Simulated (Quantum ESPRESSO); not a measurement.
# Bands by layer and vacuum level of bilayer P, part 3 of 5

How far below the vacuum do the levels of bilayer P lie, and where along the normal do they sit?

Quantum ESPRESSO 7.5; DFT, PBEsol, plane waves, ultrasoft GBRV pseudopotentials, scalar-relativistic.

So far: Starting point; Relaxing the atoms; Self-consistent run; Planar potential and vacuum level.

### Step 5. Projected DOS and spectra

projwfc.x splits the states by atom and shell, which the spectra need, since each shell has its own cross section.

projwfc.in reads:

```
&projwfc
  prefix = 'pes'
  outdir = './tmp'
  filpdos = 'pes'
  ngauss = 0
  degauss = 0.00882
  DeltaE = 0.05
  Emin = -28.74
  Emax = 13.26
/
```

On the command line:

```sh
$ OMP_NUM_THREADS=1 mpirun -n 4 projwfc.x -in projwfc.in > projwfc.out
```

The log of the run:

```text
[banner, memory and clock lines left out]
Program PROJWFC v.7.5 starts

          URL

     ./tmp/pes.save/

     IMPORTANT: XC functional enforced from input :
     Exchange-correlation= PBESOL
                           (   1   4  10   8   0   0   0)
     Any further DFT definition will be discarded
     Please, verify this is what you really want

     negative rho (up, down):  3.194E-04 0.000E+00

     Gaussian broadening (read from input): ngauss,degauss=   0    0.008820

     Calling projwave ....
     one sub-group per band group will be used

     linear algebra parallelized on   4 procs

  Problem Sizes
  natomwfc =           32
  nx       =           16
  nbnd     =           30
  nkstot   =           20
  npwx     =         2437
  nkb      =          144

     Atomic states used for projection
     (read from pseudopotential files):

     state #   1: atom   1 (P  ), wfc  1 (l=0 m= 1)
     state #   2: atom   1 (P  ), wfc  2 (l=1 m= 1)
     state #   3: atom   1 (P  ), wfc  2 (l=1 m= 2)
     state #   4: atom   1 (P  ), wfc  2 (l=1 m= 3)
     state #   5: atom   2 (P  ), wfc  1 (l=0 m= 1)
     state #   6: atom   2 (P  ), wfc  2 (l=1 m= 1)
     state #   7: atom   2 (P  ), wfc  2 (l=1 m= 2)
     state #   8: atom   2 (P  ), wfc  2 (l=1 m= 3)
     state #   9: atom   3 (P  ), wfc  1 (l=0 m= 1)
     state #  10: atom   3 (P  ), wfc  2 (l=1 m= 1)
     state #  11: atom   3 (P  ), wfc  2 (l=1 m= 2)
     state #  12: atom   3 (P  ), wfc  2 (l=1 m= 3)
     state #  13: atom   4 (P  ), wfc  1 (l=0 m= 1)
     state #  14: atom   4 (P  ), wfc  2 (l=1 m= 1)
     state #  15: atom   4 (P  ), wfc  2 (l=1 m= 2)
     state #  16: atom   4 (P  ), wfc  2 (l=1 m= 3)
[...]
state #  25: atom   7 (P  ), wfc  1 (l=0 m= 1)
     state #  26: atom   7 (P  ), wfc  2 (l=1 m= 1)
     state #  27: atom   7 (P  ), wfc  2 (l=1 m= 2)
     state #  28: atom   7 (P  ), wfc  2 (l=1 m= 3)
     state #  29: atom   8 (P  ), wfc  1 (l=0 m= 1)
     state #  30: atom   8 (P  ), wfc  2 (l=1 m= 1)
     state #  31: atom   8 (P  ), wfc  2 (l=1 m= 2)
     state #  32: atom   8 (P  ), wfc  2 (l=1 m= 3)

 k =   0.0000000000  0.0000000000  0.0000000000
==== e(   1) =   -14.73336 eV ====
     psi = 0.131*[#   9]+0.131*[#  13]+0.131*[#  17]+0.131*[#  21]+0.098*[#   1]
          +0.098*[#   5]+0.098*[#  25]+0.098*[#  29]+0.013*[#   2]+0.013*[#   6]
          +0.013*[#  26]+0.013*[#  30]+0.003*[#  10]+0.003*[#  11]+0.003*[#  14]
          +0.003*[#  15]+0.003*[#  18]+0.003*[#  19]+0.003*[#  22]+0.003*[#  23]
          +0.002*[#   3]+0.002*[#   7]+0.002*[#  27]+0.002*[#  31]
    |psi|^2 = 0.998
==== e(   2) =   -14.49747 eV ====
     psi = 0.115*[#   1]+0.115*[#   5]+0.115*[#  25]+0.115*[#  29]+0.092*[#   9]
          +0.092*[#  13]+0.092*[#  17]+0.092*[#  21]+0.026*[#  10]+0.026*[#  14]
          +0.026*[#  18]+0.026*[#  22]+0.010*[#   2]+0.010*[#   6]+0.010*[#  26]
          +0.010*[#  30]+0.003*[#   3]+0.003*[#   7]+0.003*[#  27]+0.003*[#  31]
          +0.003*[#  11]+0.003*[#  15]+0.003*[#  19]+0.003*[#  23]
    |psi|^2 = 0.998
==== e(   3) =   -12.17575 eV ====
     psi = 0.110*[#   1]+0.110*[#   5]+0.110*[#  25]+0.110*[#  29]+0.080*[#   9]
          +0.080*[#  13]+0.080*[#  17]+0.080*[#  21]+0.025*[#  10]+0.025*[#  14]
          +0.025*[#  18]+0.025*[#  22]+0.016*[#   3]+0.016*[#   7]+0.016*[#  27]
          +0.016*[#  31]+0.012*[#  11]+0.012*[#  15]+0.012*[#  19]+0.012*[#  23]
          +0.006*[#   2]+0.006*[#   6]+0.006*[#  26]+0.006*[#  30]
    |psi|^2 = 0.995
==== e(   4) =   -11.66064 eV ====
     psi = 0.107*[#   9]+0.107*[#  13]+0.107*[#  17]+0.107*[#  21]+0.093*[#   1]
          +0.093*[#   5]+0.093*[#  25]+0.093*[#  29]+0.020*[#  11]+0.020*[#  15]
          +0.020*[#  19]+0.020*[#  23]+0.017*[#   3]+0.017*[#   7]+0.017*[#  27]
          +0.017*[#  31]+0.011*[#   2]+0.011*[#   6]+0.011*[#  26]+0.011*[#  30]
          +0.001*[#  10]+0.001*[#  14]+0.001*[#  18]+0.001*[#  22]
    |psi|^2 = 0.993
==== e(   5) =    -8.44201 eV ====
     psi = 0.094*[#   9]+0.094*[#  13]+0.094*[#  17]+0.094*[#  21]+0.078*[#   1]
          +0.078*[#   5]+0.078*[#  25]+0.078*[#  29]+0.027*[#  11]+0.027*[#  15]
          +0.027*[#  19]+0.027*[#  23]+0.022*[#   3]+0.022*[#   7]+0.022*[#  27]
          +0.022*[#  31]+0.016*[#   2]+0.016*[#   6]+0.016*[#  26]+0.016*[#  30]
          +0.011*[#  10]+0.011*[#  14]+0.011*[#  18]+0.011*[#  22]
    |psi|^2 = 0.992
==== e(   6) =    -8.30377 eV ====
     psi = 0.087*[#   1]+0.087*[#   5]+0.087*[#  25]+0.087*[#  29]+0.082*[#   9]
          +0.082*[#  13]+0.082*[#  17]+0.082*[#  21]+0.023*[#   3]+0.023*[#   7]
[...]
+0.016*[#   2]+0.016*[#   6]+0.016*[#  26]+0.016*[#  30]
    |psi|^2 = 0.993
==== e(   7) =    -5.79142 eV ====
     psi = 0.147*[#  10]+0.147*[#  14]+0.147*[#  18]+0.147*[#  22]+0.055*[#   2]
[...]
|psi|^2 = 0.985
==== e(   8) =    -5.05515 eV ====
     psi = 0.107*[#   2]+0.107*[#   6]+0.107*[#  26]+0.107*[#  30]+0.085*[#  11]
[...]
+0.004*[#   9]+0.004*[#  13]+0.004*[#  17]+0.004*[#  21]
    |psi|^2 = 0.979
==== e(   9) =    -4.29441 eV ====
     psi = 0.116*[#  11]+0.116*[#  15]+0.116*[#  19]+0.116*[#  23]+0.078*[#   2]
[...]
|psi|^2 = 0.980
==== e(  10) =    -4.27779 eV ====
     psi = 0.086*[#   1]+0.086*[#   5]+0.086*[#  25]+0.086*[#  29]+0.078*[#   9]
[...]
+0.006*[#   2]+0.006*[#   6]+0.006*[#  26]+0.006*[#  30]
    |psi|^2 = 0.991
==== e(  11) =    -3.75122 eV ====
     psi = 0.144*[#   3]+0.144*[#   7]+0.144*[#  27]+0.144*[#  31]+0.047*[#  10]
[...]
+0.003*[#   2]+0.003*[#   6]+0.003*[#  26]+0.003*[#  30]
    |psi|^2 = 0.976
==== e(  12) =    -3.53106 eV ====
     psi = 0.092*[#   9]+0.092*[#  13]+0.092*[#  17]+0.092*[#  21]+0.090*[#   1]
[...]
+0.005*[#  10]+0.005*[#  14]+0.005*[#  18]+0.005*[#  22]
    |psi|^2 = 0.994
==== e(  13) =    -3.08650 eV ====
     psi = 0.141*[#  12]+0.141*[#  16]+0.141*[#  20]+0.141*[#  24]+0.104*[#   4]
          +0.104*[#   8]+0.104*[#  28]+0.104*[#  32]
    |psi|^2 = 0.982
==== e(  14) =    -2.89792 eV ====
     psi = 0.136*[#   4]+0.136*[#   8]+0.136*[#  28]+0.136*[#  32]+0.109*[#  12]
          +0.109*[#  16]+0.109*[#  20]+0.109*[#  24]
    |psi|^2 = 0.981
==== e(  15) =    -1.57199 eV ====
     psi = 0.140*[#   3]+0.140*[#   7]+0.140*[#  27]+0.140*[#  31]+0.072*[#  11]
[...]
|psi|^2 = 0.977
==== e(  16) =    -1.36623 eV ====
     psi = 0.139*[#   4]+0.139*[#   8]+0.139*[#  28]+0.139*[#  32]+0.103*[#  12]
          +0.103*[#  16]+0.103*[#  20]+0.103*[#  24]
    |psi|^2 = 0.967
[...]
+0.107*[#   8]+0.107*[#  28]+0.107*[#  32]
[...]
+0.001*[#   1]+0.001*[#   5]+0.001*[#  25]+0.001*[#  29]
[...]
+0.003*[#   1]+0.003*[#   5]+0.003*[#  25]+0.003*[#  29]
[...]
+0.012*[#   3]+0.012*[#   7]+0.012*[#  27]+0.012*[#  31]
[...]
+0.026*[#  29]
[...]
+0.006*[#  10]+0.006*[#  14]+0.006*[#  18]+0.006*[#  22]
[...]
+0.100*[#   8]+0.100*[#  28]+0.100*[#  32]
[...]
+0.113*[#  16]+0.113*[#  20]+0.113*[#  24]
[...]
psi = 0.004*[#   2]+0.004*[#   6]+0.004*[#  26]+0.004*[#  30]
[...]
psi = 0.002*[#  11]+0.002*[#  15]+0.002*[#  19]+0.002*[#  23]
[...]
k =   0.0000000000  0.1650622616  0.0000000000
[...]
+0.002*[#  27]+0.002*[#  31]
[...]
+0.002*[#  19]+0.002*[#  23]
[...]
+0.004*[#  20]+0.004*[#  24]
[...]
+0.001*[#  18]+0.001*[#  22]
[...]
+0.002*[#  20]+0.002*[#  24]
[...]
+0.003*[#  28]+0.003*[#  32]
[...]
+0.001*[#  20]+0.001*[#  24]
[...]
+0.006*[#   7]+0.006*[#  27]+0.006*[#  31]
[...]
+0.003*[#   8]+0.003*[#  28]+0.003*[#  32]
[...]
+0.003*[#   7]+0.003*[#  27]+0.003*[#  31]
[...]
+0.001*[#  14]+0.001*[#  18]+0.001*[#  22]
[...]
+0.004*[#   2]+0.004*[#   6]+0.004*[#  26]+0.004*[#  30]
[...]
+0.006*[#  13]+0.006*[#  17]+0.006*[#  21]
[...]
+0.001*[#   9]+0.001*[#  13]+0.001*[#  17]+0.001*[#  21]
[...]
+0.002*[#   7]+0.002*[#  27]+0.002*[#  31]
[...]
+0.002*[#   8]+0.002*[#  28]+0.002*[#  32]
[...]
+0.003*[#  14]+0.003*[#  18]+0.003*[#  22]
[...]
+0.004*[#   6]+0.004*[#  26]+0.004*[#  30]
[...]
+0.001*[#  18]+0.001*[#  22]
[...]
+0.001*[#  21]
[...]
psi = 0.002*[#  11]+0.002*[#  15]+0.002*[#  19]+0.002*[#  23]
[...]
k =   0.0000000000  0.3301245233  0.0000000000
[...]
+0.001*[#  27]+0.001*[#  31]
[...]
+0.002*[#  19]+0.002*[#  23]
[...]
+0.005*[#  26]+0.005*[#  30]
[...]
+0.001*[#  18]+0.001*[#  22]
[...]
+0.005*[#  19]+0.005*[#  23]
[...]
+0.006*[#  27]+0.006*[#  31]
[...]
+0.002*[#  15]+0.002*[#  19]+0.002*[#  23]
[...]
+0.002*[#  19]+0.002*[#  23]
[...]
+0.001*[#  17]+0.001*[#  21]
[...]
+0.011*[#  21]
[...]
+0.013*[#  29]
[...]
k =   0.0000000000  0.4951867849  0.0000000000
[...]
k =   0.0000000000 -0.6602490466  0.0000000000
[...]
k =   0.1666666667  0.0000000000  0.0000000000
[...]
+0.017*[#   1]+0.017*[#   5]+0.017*[#  25]+0.017*[#  29]
[...]
+0.012*[#   1]+0.012*[#   5]+0.012*[#  25]+0.012*[#  29]
[...]
k =   0.1666666667  0.1650622616  0.0000000000
[...]
+0.004*[#  10]+0.004*[#  14]+0.004*[#  18]+0.004*[#  22]
[...]
+0.002*[#   5]+0.002*[#  25]+0.002*[#  29]
[...]
+0.002*[#  16]+0.002*[#  20]+0.002*[#  24]
[...]
+0.015*[#  21]+0
[... cut ...]
[...]
+0.003*[#   9]+0.003*[#  13]+0.003*[#  17]+0.003*[#  21]
[...]
k =   0.3333333333 -0.6602490466  0.0000000000
[...]
+0.007*[#  10]+0.007*[#  14]+0.007*[#  18]+0.007*[#  22]
[...]
+0.007*[#  10]+0.007*[#  14]+0.007*[#  18]+0.007*[#  22]
[...]
+0.010*[#   2]+0.010*[#   6]+0.010*[#  26]+0.010*[#  30]
[...]
+0.010*[#   2]+0.010*[#   6]+0.010*[#  26]+0.010*[#  30]
[...]
+0.008*[#  20]+0.008*[#  24]
[...]
+0.008*[#  20]+0.008*[#  24]
[...]
+0.007*[#  28]+0.007*[#  32]
[...]
+0.007*[#  28]+0.007*[#  32]
[...]
+0.007*[#  27]+0.007*[#  31]
[...]
+0.007*[#  27]+0.007*[#  31]
[...]
+0.002*[#   7]+0.002*[#  27]+0.002*[#  31]
    |psi|^2 = 0.682
==== e(  24) =     3.22128 eV ====
     psi = 0.073*[#  10]+0.073*[#  14]+0.073*[#  18]+0.073*[#  22]+0.050*[#   2]
[...]
+0.002*[#   7]+0.002*[#  27]+0.002*[#  31]
    |psi|^2 = 0.682
==== e(  25) =     3.49310 eV ====
     psi = 0.064*[#  11]+0.064*[#  15]+0.064*[#  19]+0.064*[#  23]+0.046*[#   3]
[...]
+0.002*[#  13]+0.002*[#  17]+0.002*[#  21]
    |psi|^2 = 0.797
==== e(  26) =     3.49310 eV ====
     psi = 0.064*[#  11]+0.064*[#  15]+0.064*[#  19]+0.064*[#  23]+0.046*[#   3]
[...]
+0.002*[#  13]+0.002*[#  17]+0.002*[#  21]
    |psi|^2 = 0.797
==== e(  27) =     4.10353 eV ====
     psi = 0.049*[#  11]+0.049*[#  15]+0.049*[#  19]+0.049*[#  23]+0.047*[#   3]
[...]
+0.001*[#   5]+0.001*[#  25]+0.001*[#  29]
    |psi|^2 = 0.738
==== e(  28) =     4.10356 eV ====
     psi = 0.049*[#  11]+0.049*[#  15]+0.049*[#  19]+0.049*[#  23]+0.048*[#   3]
[...]
+0.001*[#   5]+0.001*[#  25]+0.001*[#  29]
    |psi|^2 = 0.738
==== e(  29) =     5.44239 eV ====
     psi = 0.039*[#   4]+0.039*[#   8]+0.039*[#  28]+0.039*[#  32]+0.038*[#  11]
[...]
+0.029*[#  24]+0.013*[#   2]+0.013*[#   6]+0.013*[#  26]+0.013*[#  30]
          +0.008*[#  10]+0.008*[#  14]+0.008*[#  18]+0.008*[#  22]+0.007*[#   1]
          +0.007*[#   5]+0.007*[#  25]+0.007*[#  29]+0.002*[#   9]+0.002*[#  13]
          +0.002*[#  17]+0.002*[#  21]
    |psi|^2 = 0.689
==== e(  30) =     5.44241 eV ====
     psi = 0.039*[#   4]+0.039*[#   8]+0.039*[#  28]+0.039*[#  32]+0.038*[#  11]
          +0.038*[#  15]+0.038*[#  19]+0.038*[#  23]+0.037*[#   3]+0.037*[#   7]
          +0.037*[#  27]+0.037*[#  31]+0.029*[#  12]+0.029*[#  16]+0.029*[#  20]
          +0.029*[#  24]+0.013*[#   2]+0.013*[#   6]+0.013*[#  26]+0.013*[#  30]
          +0.008*[#  10]+0.008*[#  14]+0.008*[#  18]+0.008*[#  22]+0.007*[#   1]
          +0.007*[#   5]+0.007*[#  25]+0.007*[#  29]+0.002*[#   9]+0.002*[#  13]
          +0.002*[#  17]+0.002*[#  21]
    |psi|^2 = 0.689

 k =  -0.5000000000  0.0000000000  0.0000000000
==== e(   1) =   -13.38544 eV ====
     psi = 0.122*[#   9]+0.122*[#  13]+0.122*[#  17]+0.122*[#  21]+0.062*[#   1]
```

Wall time 1.5 s (4 MPI ranks of Intel Xeon 6975P-C (Granite Rapids), shared host).

Numbers from this step:

```
zero of energy                                 : Fermi level
share of occupied states in no projected shell : 0.0158 of the occupied states in the window
DOS at the Fermi level                         : 0.743 states/eV/cell
```

The DOS has structure finer than the step of the table below, so its rows give means over 0.5 eV, whole bins alone (the curve runs from -16.3 to 2.27 eV). Peaks (eV: height): total -5.83: 5.78, -5.43: 5.83, -4.13: 7.58, -2.43: 5.23, -1.83: 6.21, 1.27: 4.82, 2.17: 9.69; P 3p -5.83: 5.24, -5.43: 4.82, -4.13: 6.55, -2.43: 4.31, -1.83: 5.14, 1.27: 3.51, 2.17: 6.89; P 3s -15.13: 1.69, -14.43: 1.77, -13.83: 2.12, -13.13: 3.06, -10.43: 2.80, -9.73: 2.52, -8.93: 1.4.

DOS against E, zero at the Fermi level; means over each step; values in states/eV/cell:

| E (eV) | total | P 3p | P 3s |
| --- | --- | --- | --- |
| -16.0 | 0.451 | 0.0605 | 0.389 |
| -15.5 | 1.41 | 0.283 | 1.13 |
| -15.0 | 1.68 | 0.421 | 1.25 |
| -14.5 | 1.83 | 0.498 | 1.32 |
| -14.0 | 2.06 | 0.583 | 1.47 |
| -13.5 | 1.96 | 0.516 | 1.44 |
| -13.0 | 3.31 | 0.901 | 2.40 |
| -12.5 | 2.16 | 0.542 | 1.61 |
| -12.0 | 0.934 | 0.271 | 0.659 |
| -11.5 | 0.650 | 0.228 | 0.418 |
| -11.0 | 0.633 | 0.238 | 0.390 |
| -10.5 | 2.74 | 1.07 | 1.64 |
| -10.0 | 3.50 | 1.36 | 2.11 |
| -9.5 | 2.14 | 0.881 | 1.24 |
| -9.0 | 1.76 | 0.744 | 0.998 |
| -8.5 | 1.41 | 0.660 | 0.738 |
| -8.0 | 0.842 | 0.422 | 0.410 |
| -7.5 | 0.897 | 0.492 | 0.394 |
| -7.0 | 2.15 | 1.72 | 0.401 |
| -6.5 | 3.03 | 2.72 | 0.267 |
| -6.0 | 4.26 | 3.86 | 0.327 |
| -5.5 | 4.78 | 4.00 | 0.702 |
| -5.0 | 3.34 | 2.74 | 0.535 |
| -4.5 | 3.27 | 2.76 | 0.446 |
| -4.0 | 5.61 | 4.87 | 0.620 |
| -3.5 | 4.29 | 3.83 | 0.362 |
| -3.0 | 3.57 | 3.09 | 0.381 |
| -2.5 | 4.59 | 3.83 | 0.613 |
| -2.0 | 4.82 | 4.00 | 0.694 |
| -1.5 | 3.82 | 3.18 | 0.524 |
| -1.0 | 1.64 | 1.38 | 0.206 |
| -0.5 | 0.283 | 0.238 | 0.0364 |
| 0.0 | 0.649 | 0.538 | 0.0649 |
| 0.5 | 2.75 | 1.98 | 0.412 |
| 1.0 | 4.33 | 3.05 | 0.661 |
| 1.5 | 4.41 | 3.27 | 0.565 |
| 2.0 | 7.55 | 5.39 | 0.752 |

This run's widths, added to any smearing of the DOS itself: Gaussian 0.6 eV, Lorentzian 0.05 eV plus 0.03 an eV of depth. Intensity against binding energy, zero at the Fermi level; values in % of the maximum within 13 eV:

```csv
binding energy (eV),21.2 eV,60 eV,150 eV,1486.7 eV,8047.8 eV
-1,0.742,0.871,0.853,0.678,0.494
0,5.25,5.30,5.32,3.36,1.99
1,35.6,36.3,36.3,23.8,14.7
2,91.9,96.0,95.2,63.9,40.6
3,78.6,79.2,78.9,47.7,27.2
4,99.7,99.7,99.7,60.5,34.6
5,71.5,75.7,74.9,51.9,33.9
6,82.7,81.3,81.8,48.1,26.3
7,40.1,45.2,44.4,35.4,25.7
8,15.1,25.2,23.4,29.9,27.6
9,21.9,42.9,39.0,56.0,53.7
10,34.5,72.9,66.0,99.7,96.9
11,10.4,29.5,26.6,40.8,39.9
12,-,32.0,28.3,47.6,47.5
13,-,65.6,57.8,99.4,99.9
14,-,51.1,45.1,77.1,77.4
15,-,39.4,34.7,60.9,61.4
16,-,16.6,14.5,26.6,27.1
```

Maxima picked by a test of local sharpness, so broad peaks and shoulders can be missing; peaks within 0.45 eV of a curve's cut are left out. Valence peaks, by row:

| photon energy (eV) | binding energy (eV) | height (% of the maximum within 13 eV) | main shell | its share (%) |
| --- | --- | --- | --- | --- |
| 21.2 | 10 | 34.55 | P 3p | 75.8 |
| 21.2 | 5.703 | 88.83 | P 3p | 97.07 |
| 21.2 | 3.953 | 100 | P 3p | 97.4 |
| 21.2 | 1.903 | 92.82 | P 3p | 96.48 |
| 60 | 13 | 65.71 | P 3s | 79.58 |
| 60 | 10 | 73.13 | P 3s | 68.69 |
| 60 | 5.653 | 90.03 | P 3p | 82.01 |
| 60 | 4.003 | 100 | P 3p | 84.46 |
| 60 | 1.903 | 96.8 | P 3p | 80.36 |
| 150 | 13 | 57.98 | P 3s | 76.11 |
| 150 | 10 | 66.16 | P 3s | 64.22 |
| 150 | 5.653 | 89.98 | P 3p | 84.93 |
| 150 | 4.003 | 100 | P 3p | 86.8 |
| 150 | 1.903 | 96.09 | P 3p | 83.18 |
| 1487 | 13 | 99.66 | P 3s | 94.81 |
| 1487 | 10 | 100 | P 3s | 91.15 |
| 1487 | 5.553 | 58.21 | P 3s | 51.81 |
| 1487 | 4.053 | 60.89 | P 3p | 52.67 |
| 1487 | 1.903 | 64.57 | P 3s | 53.97 |
| 8048 | 13 | 100.1 | P 3s | 99.24 |
| 8048 | 10 | 97.16 | P 3s | 98.65 |
| 8048 | 7.253 | 27.55 | P 3s | 94.96 |
| 8048 | 5.453 | 36.25 | P 3s | 88.94 |
| 8048 | 4.103 | 35.23 | P 3s | 86.7 |
| 8048 | 1.903 | 41.06 | P 3s | 89.3 |

(Continued in part 4 of 5.)

[Logs are printed without paths, hosts, clocks, repeated set-up lines and the standing remarks that a program may print on its own settings, such as how far it seeks lower states.]

[Hosts, paths, dates, database ids (printed as entryN), source tags and the programs' standing remarks are cut or masked in the printed files.]

[Maps of the electrostatic potential energy from the unnamed code leave out the sawtooth potential of an applied field or a dipole correction, so their vacuum need not be flat; work functions include it.]
